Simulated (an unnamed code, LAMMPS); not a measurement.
## An extra electron or hole in glassy Na2MgSi3O8 (112 atoms)

Does an extra electron or hole in glassy Na2MgSi3O8 (112 atoms) stay spread out, or do the atoms trap it?

Main program and level: unnamed code; Kohn-Sham DFT, RPBE, PAW (set soft_2), plane waves.

### 1. Starting point

The cell holds 112 atoms: 8 Mg, 16 Na, 64 O and 24 Si. Its edges and angles: a = 11.203 Å, b = 11.203 Å, c = 11.203 Å, α = 90.0°, β = 90.0°, γ = 90.0°. 112 atoms (8 Mg, 16 Na, 64 O, 24 Si) placed at random at 2.58 g/cm³, melted at 4500 K for 20 ps at fixed volume with the Morse and Coulomb pair potential with partial charges (Pedone, Malavasi, Menziani, Cormack and Segre, J. Phys. Chem. B 110, 11780 (2006)). Quenched from 4500 K to 300 K at 10 K/ps and fixed volume, held 20 ps at zero pressure.

What the set-up can't give: The quench rate of 10 K/ps is many orders above laboratory rates, so the cell is likely richer in defects and strain than a real sample. The network of bonds at the start is that of the classical potential that made the cell, and needn't be the one that DFT or experiment would give. The Brillouin zone is sampled at Γ only, in a cell whose shortest periodic width is 11 Å.

### 2. Single point at the start

A single point comes first, to see the forces before anything moves.

Contents of input.yaml:

```yaml
crystal:
  lattice:
    - [11.20281, 0.0, 0.0]
    - [0.0, 11.20281, 0.0]
    - [0.0, 0.0, 11.20281]
  atoms:
    - { symbol: Mg, position: [0.49289, 0.63857, 0.17389] }
    - { symbol: Mg, position: [0.56546, 0.0252, 0.3852] }
    - { symbol: Mg, position: [0.40186, 0.02516, 0.60196] }
    - { symbol: Mg, position: [0.23163, 0.79832, 0.77523] }
    - { symbol: Mg, position: [0.69733, 0.79846, 0.31259] }
    - { symbol: Mg, position: [0.48293, 0.62347, 0.6753] }
    - { symbol: Mg, position: [0.91562, 0.46092, 0.58757] }
    - { symbol: Mg, position: [0.09101, 0.37908, 0.97946] }
    - { symbol: Na, position: [0.92082, 0.19016, 0.73754] }
    - { symbol: Na, position: [0.26829, 0.58976, 0.56449] }
    - { symbol: Na, position: [0.47992, 0.93975, 0.17926] }
    - { symbol: Na, position: [0.6887, 0.59475, 0.5788] }
    - { symbol: Na, position: [0.99343, 0.6954, 0.89055] }
    - { symbol: Na, position: [0.1139, 0.01238, 0.52916] }
    - { symbol: Na, position: [0.84906, 0.25045, 0.03801] }
    - { symbol: Na, position: [0.15171, 0.58194, 0.82788] }
    - { symbol: Na, position: [0.65456, 0.09328, 0.71451] }
    - { symbol: Na, position: [0.60539, 0.85156, 0.58737] }
    - { symbol: Na, position: [0.0421, 0.30061, 0.25006] }
    - { symbol: Na, position: [0.69093, 0.98524, 0.04504] }
    - { symbol: Na, position: [0.89242, 0.24727, 0.44353] }
    - { symbol: Na, position: [0.4487, 0.55839, 0.91768] }
    - { symbol: Na, position: [0.28674, 0.01007, 0.31512] }
    - { symbol: Na, position: [0.31344, 0.47451, 0.10346] }
    - { symbol: O, position: [0.52339, 0.05961, 0.93826] }
    - { symbol: O, position: [0.18509, 0.05192, 0.95829] }
    - { symbol: O, position: [0.11528, 0.67438, 0.25728] }
    - { symbol: O, position: [0.26097, 0.4076, 0.4279] }
    - { symbol: O, position: [0.07644, 0.69258, 0.4782] }
    - { symbol: O, position: [0.27648, 0.31972, 0.64479] }
    - { symbol: O, position: [0.93142, 0.01942, 0.39466] }
    - { symbol: O, position: [0.37458, 0.20616, 0.82708] }
    - { symbol: O, position: [0.06017, 0.36267, 0.55152] }
    - { symbol: O, position: [0.66043, 0.21976, 0.3931] }
    - { symbol: O, position: [0.80458, 0.86088, 0.78889] }
    - { symbol: O, position: [0.32814, 0.66114, 0.75151] }
    - { symbol: O, position: [0.28732, 0.74265, 0.41077] }
    - { symbol: O, position: [0.10638, 0.88582, 0.35803] }
    - { symbol: O, position: [0.54539, 0.46546, 0.73676] }
    - { symbol: O, position: [0.61353, 0.83343, 0.91118] }
    - { symbol: O, position: [0.72945, 0.76073, 0.14604] }
    - { symbol: O, position: [0.79559, 0.44542, 0.46776] }
    - { symbol: O, position: [0.8141, 0.07807, 0.88578] }
    - { symbol: O, position: [0.85407, 0.22971, 0.24688] }
    - { symbol: O, position: [0.28677, 0.89554, 0.13687] }
    - { symbol: O, position: [0.88355, 0.87538, 0.99532] }
    - { symbol: O, position: [0.84696, 0.07115, 0.60288] }
    - { symbol: O, position: [0.63471, 0.70302, 0.72399] }
    - { symbol: O, position: [0.70673, 0.48113, 0.249] }
    - { symbol: O, position: [0.05709, 0.2256, 0.04274] }
    - { symbol: O, position: [0.78008, 0.65769, 0.37969] }
    - { symbol: O, position: [0.0155, 0.99743, 0.82656] }
    - { symbol: O, position: [0.91876, 0.85298, 0.54756] }
    - { symbol: O, position: [0.69435, 0.05879, 0.23189] }
    - { symbol: O, position: [0.05915, 0.02801, 0.1746] }
    - { symbol: O, position: [0.14304, 0.18978, 0.78045] }
    - { symbol: O, position: [0.5437, 0.48934, 0.08109] }
    - { symbol: O, position: [0.51609, 0.77526, 0.29222] }
    - { symbol: O, position: [0.44977, 0.12224, 0.26475] }
    - { symbol: O, position: [0.4943, 0.37546, 0.45659] }
    - { symbol: O, position: [0.90119, 0.62458, 0.62992] }
    - { symbol: O, position: [0.41097, 0.55956, 0.32099] }
    - { symbol: O, position: [0.10551, 0.48255, 0.12301] }
    - { symbol: O, position: [0.43421, 0.90431, 0.46436] }
    - { symbol: O, position: [0.22197, 0.38312, 0.86202] }
    - { symbol: O, position: [0.59594, 0.27846, 0.86256] }
    - { symbol: O, position: [0.16081, 0.78316, 0.95626] }
    - { symbol: O, position: [0.18482, 0.18996, 0.46853] }
    - { symbol: O, position: [0.93848, 0.66721, 0.10138] }
    - { symbol: O, position: [0.39186, 0.34805, 0.25227] }
    - { symbol: O, position: [0.35847, 0.68962, 0.05727] }
    - { symbol: O, position: [0.72389, 0.93063, 0.45561] }
    - { symbol: O, position: [0.37767, 0.87067, 0.9233] }
    - { symbol: O, position: [0.76707, 0.45299, 0.02955] }
    - { symbol: O, position: [0.64772, 0.28699, 0.63249] }
    - { symbol: O, position: [0.07489, 0.75435, 0.69532] }
    - { symbol: O, position: [0.93377, 0.5187, 0.28403] }
    - { symbol: O, position: [0.78186, 0.646, 0.88992] }
    [... 28 atom lines left out ...]
    - { symbol: Si, position: [0.79912, 0.53075, 0.34821] }
    - { symbol: Si, position: [0.88246, 0.95691, 0.86185] }
    - { symbol: Si, position: [0.99901, 0.96141, 0.28228] }
    - { symbol: Si, position: [0.83082, 0.51101, 0.91245] }
    - { symbol: Si, position: [0.64382, 0.37051, 0.7577] }
    - { symbol: Si, position: [0.7131, 0.19067, 0.25795] }
kpoints:
  mp_grid: { grid: [1, 1, 1] }
hamiltonian:
  xc: rpbe
scf:
  occupations: { method: fixed }
output:
  forces: true
```

Launch:

```bash
dft run input.yaml --threads 4 --pin off --max-ram 8192MiB --backend cpu --events-out ev --progress --plain --runs-dir out
```

Numbers of over 12 decimals in the logs are rounded to 6 here.

Log:

```text
[...]
Pseudopotentials: kind: paw
Pseudopotential: Mg, paw, valence charge 10, recommended cutoff 420 eV (normal), Mg.paw
Pseudopotential: Na, paw, valence charge 9, recommended cutoff 420 eV (normal), Na.paw
Pseudopotential: O, paw, valence charge 6, recommended cutoff 420 eV (normal), O.paw
Pseudopotential: Si, paw, valence charge 4, recommended cutoff 420 eV (normal), Si.paw
[... 5 lines on functional and potentials left out ...]
Crystal: 112 atoms, lattice volume = 1405.986 Å³
Basis set: ecut = 420 eV, 27609 PW (Γ), exchange–correlation on 150×150×150 points (8 copies of the dense FFT grid, shifted against one another)
Bands: 464, of which v1, the nominal top of the filled ones, is band 352 counted from 1 (351 counted from 0)
Symmetry: 1 space group operations
Space group: P1 (ITA 1), of the structure as read, at distance tolerance 1.1e-4 Å
k-points: 1
[... 13 lines on functional and potentials left out ...]
Initial density: superposition of atomic densities (neutral atoms: chi_scale 0, normalization atom), corrected by the library's trained network
Initial wavefunctions: pseudopotential atomic-orbital guess
[...]
SCF iter   1: F=—  HF=-91109.898467 eV  |F-HF|=—  |Δ(HF+E_count)|=         —  Δρ=4.96e-3  dr2=4.51e-1  ethr=1.77e-3  ⟨swp⟩=5.0  Hψ=1586  notcnv=0  defer=110
preconditioner: auto → Resta (q_TF=auto, 2.431 Å⁻¹)  ε∞=2.8  [insulator: Δε(μ)=2.735 eV  Ē_g=18.305 eV  n_scr=340 (ndim 8)  ℏωp=24.4 eV  f_vac=0.105  ε∞_Penn≈2.8]
SCF iter   2: F=—  HF=-91109.810788 eV  |F-HF|=—  |Δ(HF+E_count)|=   8.77e-2  Δρ=2.50e-3  dr2=7.16e-2  ethr=6.41e-5  ⟨swp⟩=2.0  Hψ=671  notcnv=0  defer=110
SCF iter   3: F=—  HF=-91109.808173 eV  |F-HF|=—  |Δ(HF+E_count)|=   2.61e-3  Δρ=1.02e-3  dr2=2.22e-2  ethr=1.02e-5  ⟨swp⟩=2.0  Hψ=613  notcnv=0  defer=108
automatic band count: iteration 3 solves 462 bands in place of 464: the levels show a gap, and the empty bands left out lie too high to hold charge; the band table lists the bands solved (type scf.n_extra_bands for more)
SCF iter   4: F=—  HF=-91109.809581 eV  |F-HF|=—  |Δ(HF+E_count)|=   1.41e-3  Δρ=4.34e-4  dr2=2.60e-3  ethr=3.15e-6  ⟨swp⟩=3.0  Hψ=615  notcnv=0  defer=108
SCF iter   5: F=—  HF=-91109.810004 eV  |F-HF|=—  |Δ(HF+E_count)|=   4.23e-4  Δρ=1.78e-4  dr2=4.27e-4  ethr=3.69e-7  ⟨swp⟩=2.0  Hψ=662  notcnv=0  defer=108
[...]
SCF iter   9: F=—  HF=-91109.809307 eV  |F-HF|=—  |Δ(HF+E_count)|=   3.34e-6  Δρ=5.60e-6  dr2=3.71e-7  ethr=1.90e-10  ⟨swp⟩=2.0  Hψ=699  notcnv=0  defer=108
SCF iter  10: F=-91109.809307 eV  HF=-91109.809307 eV  |F-HF|=3.07e-8  |Δ(HF+E_count)|=   1.47e-7  Δρ=1.71e-6  dr2=3.74e-8  ethr=1.42e-11  ⟨swp⟩=3.0  Hψ=1476  notcnv=0
SCF 1 converged in 10 iterations: F = -91109.809307 eV  dr2 = 3.74e-8
[...]
SCF converged after 10 iterations
Free energy (F): -91109.809307 eV
Harris-Foulkes:  -91109.809307 eV  (|F-HF|=3.07e-8)
Internal energy: -91109.809307 eV  (E = F + TS)
E sigma→0 (E₀):  -91109.809307 eV
Fermi energy:    5.524191 eV
--- Per-component energies (eV) ---
[...]
Σ components = -91109.809307   (vs F -91109.809307, Δ=0.00e0)
--- Forces (eV/Å), atoms counted from 1 ---
  atom   1  Mg    -0.43300449     0.03728804    -0.12668005
  atom   2  Mg     0.15921989     1.41195832     0.61517807
  atom   3  Mg    -0.41517971    -0.95566452     1.10209605
  atom   4  Mg    -0.36154732     0.54560741    -0.19980878
[...]
atom 112  Si     3.03157858     4.34779059     0.10943508
  max |Σ_I F_I| component: 2.60e-4 eV/Å
```

Run time: 6.5 s. Hardware: 4 threads of AMD EPYC 9R45, shared host; peak memory 1.9 GiB.

Reading the cycles: dr2 is the Hartree energy of the density residual (eV), the measure of convergence; HF is the Harris–Foulkes estimate of the energy, which meets the free energy F at convergence.

The r.m.s. force at the start is 1.4 eV/Å.

### 3. Relaxation

With the cell held, the atoms are moved downhill towards a nearby minimum.

Contents of input.yaml:

```yaml
crystal:
  lattice:
    - [11.20281, 0.0, 0.0]
    - [0.0, 11.20281, 0.0]
    - [0.0, 0.0, 11.20281]
  atoms:
    [... the 112 atom lines of step 2 ...]
kpoints:
  mp_grid: { grid: [1, 1, 1] }
hamiltonian:
  xc: rpbe
scf:
  occupations: { method: fixed }
output:
  forces: true
relax:
  f_tol: 0.05
  max_steps: 120
```

Log:

```text
[...]
Crystal: 112 atoms, lattice volume = 1405.986 Å³
Basis set: ecut = 420 eV, 27609 PW (Γ), exchange–correlation on 150×150×150 points (8 copies of the dense FFT grid, shifted against one another)
Bands: 464, of which v1, the nominal top of the filled ones, is band 352 counted from 1 (351 counted from 0)
Symmetry: 1 space group operations
[...]
k-points: 1
[...]
SCF iter   1: F=—  HF=-91109.898468 eV  |F-HF|=—  |Δ(HF+E_count)|=         —  Δρ=4.96e-3  dr2=4.51e-1  ethr=1.77e-3  ⟨swp⟩=5.0  Hψ=1586  notcnv=0  defer=110
[...]
SCF iter   7: F=-91109.809300 eV  HF=-91109.809294 eV  |F-HF|=6.02e-6  |Δ(HF+E_count)|=   6.43e-5  Δρ=2.95e-5  dr2=1.15e-5  ethr=8.88e-9  ⟨swp⟩=4.0  Hψ=1473  notcnv=0
SCF 1 converged in 7 iterations: F = -91109.809300 eV  dr2 = 1.15e-5
[...]
relax step   1: F+E_penalty+E_count = -91109.80930021 eV  Δ(F+E_penalty+E_count) = +0.000e0 eV  max|allowed force component| = 6.487e0 eV/Å  Δτ_max = 0.0000 Å  (7 SCF iters, dr2 threshold 6.25e-5 eV, accepted)
[... from here on, the SCF cycles and remarks between the steps are left out ...]
relax step   2: F+E_penalty+E_count = -91115.90799353 eV  Δ(F+E_penalty+E_count) = -6.099e0 eV  max|allowed force component| = 3.358e0 eV/Å  Δτ_max = 0.1947 Å  (6 SCF iters, dr2 threshold 1.00e-4 eV, accepted)
relax step   3: F+E_penalty+E_count = -91119.42970225 eV  Δ(F+E_penalty+E_count) = -3.522e0 eV  max|allowed force component| = 9.978e-1 eV/Å  Δτ_max = 0.1935 Å  (8 SCF iters, dr2 threshold 1.00e-4 eV, accepted)
relax step   4: F+E_penalty+E_count = -91119.97315665 eV  Δ(F+E_penalty+E_count) = -5.435e-1 eV  max|allowed force component| = 6.722e-1 eV/Å  Δτ_max = 0.2000 Å  (6 SCF iters, dr2 threshold 8.79e-5 eV, accepted)
relax step   5: F+E_penalty+E_count = -91120.42403487 eV  Δ(F+E_penalty+E_count) = -4.509e-1 eV  max|allowed force component| = 2.529e-1 eV/Å  Δτ_max = 0.1952 Å  (7 SCF iters, dr2 threshold 3.99e-5 eV, accepted)
relax step   6: F+E_penalty+E_count = -91120.62495447 eV  Δ(F+E_penalty+E_count) = -2.009e-1 eV  max|allowed force component| = 2.430e-1 eV/Å  Δτ_max = 0.2000 Å  (7 SCF iters, dr2 threshold 9.06e-6 eV, accepted)
relax step   7: F+E_penalty+E_count = -91120.78278010 eV  Δ(F+E_penalty+E_count) = -1.578e-1 eV  max|allowed force component| = 3.685e-1 eV/Å  Δτ_max = 0.1964 Å  (7 SCF iters, dr2 threshold 8.36e-6 eV, accepted)
relax step   8: F+E_penalty+E_count = -91120.91442899 eV  Δ(F+E_penalty+E_count) = -1.316e-1 eV  max|allowed force component| = 1.541e-1 eV/Å  Δτ_max = 0.2000 Å  (6 SCF iters, dr2 threshold 1.00e-4 eV, accepted)
relax step   9: F+E_penalty+E_count = -91120.94922912 eV  Δ(F+E_penalty+E_count) = -3.480e-2 eV  max|allowed force component| = 2.139e-1 eV/Å  Δτ_max = 0.1905 Å  (8 SCF iters, dr2 threshold 4.15e-6 eV, accepted)
relax step  10: F+E_penalty+E_count = -91120.99317051 eV  Δ(F+E_penalty+E_count) = -4.394e-2 eV  max|allowed force component| = 1.278e-1 eV/Å  Δτ_max = 0.1919 Å  (7 SCF iters, dr2 threshold 7.99e-6 eV, accepted)
relax step  11: F+E_penalty+E_count = -91120.99308115 eV  Δ(F+E_penalty+E_count) = +8.935e-5 eV  max|allowed force component| = 1.383e-1 eV/Å  Δτ_max = 0.0366 Å  (6 SCF iters, dr2 threshold 5.83e-6 eV, rejected (line search))
relax step  12: F+E_penalty+E_count = -91120.99317347 eV  Δ(F+E_penalty+E_count) = -2.966e-6 eV  max|allowed force component| = 1.277e-1 eV/Å  Δτ_max = 0.0000 Å  (9 SCF iters, accepted)
relax step  13: F+E_penalty+E_count = -91120.99307989 eV  Δ(F+E_penalty+E_count) = +9.358e-5 eV  max|allowed force component| = 1.390e-1 eV/Å  Δτ_max = 0.0365 Å  (6 SCF iters, dr2 threshold 5.82e-6 eV, rejected (line search))
relax step  14: F+E_penalty+E_count = -91121.00247613 eV  Δ(F+E_penalty+E_count) = -9.303e-3 eV  max|allowed force component| = 4.633e-2 eV/Å  Δτ_max = 0.0183 Å  (8 SCF iters, accepted)
SCF converged after 8 iterations
Free energy (F): -91121.002476 eV
[...]
Internal energy: -91121.002476 eV  (E = F + TS)
E sigma→0 (E₀):  -91121.002476 eV
Fermi energy:    5.193941 eV
[...]
Σ components = -91121.002476   (vs F -91121.002476, Δ=0.00e0)
--- Forces (eV/Å), atoms counted from 1 ---
  atom   1  Mg     0.02066729     0.02068561     0.00612600
  atom   2  Mg    -0.00328869    -0.00275137     0.00886235
  atom   3  Mg     0.00650065     0.00119643    -0.01083396
  atom   4  Mg     0.00790788    -0.01742771     0.00856451
[...]
atom 112  Si     0.01308401     0.00810018    -0.00328128
  max |Σ_I F_I| component: 2.39e-4 eV/Å
--- Relaxed structure (14 steps of the walk, 12 accepted, 0 SCFs on fresh bases) ---
  F+E_penalty+E_count = -91121.00247613 eV   max|allowed force component| = 4.633e-2 eV/Å
  atoms:
    - { symbol: Mg, position: [0.491970, 0.629128, 0.192257] }
    - { symbol: Mg, position: [0.562609, 0.046047, 0.379976] }
    - { symbol: Mg, position: [0.375520, 0.044707, 0.606821] }
    - { symbol: Mg, position: [0.246185, 0.794869, 0.783253] }
[...]
- { symbol: Si, position: [0.719103, 0.201624, 0.257022] }
```

It took 66 s on 4 threads; peak memory 1.9 GiB.

The relaxation converged after 14 steps, 11.2 eV below its start, with a largest force component of 0.046 eV/Å.

(Part 1 of 4 ends here.)

[Logs are printed without paths, hosts, clocks, repeated set-up lines and the standing remarks that a program may print on its own settings, such as how far it seeks lower states.]

[Hosts, paths, dates, database ids (printed as entryN), source tags and the programs' standing remarks are cut or masked in the printed files.]
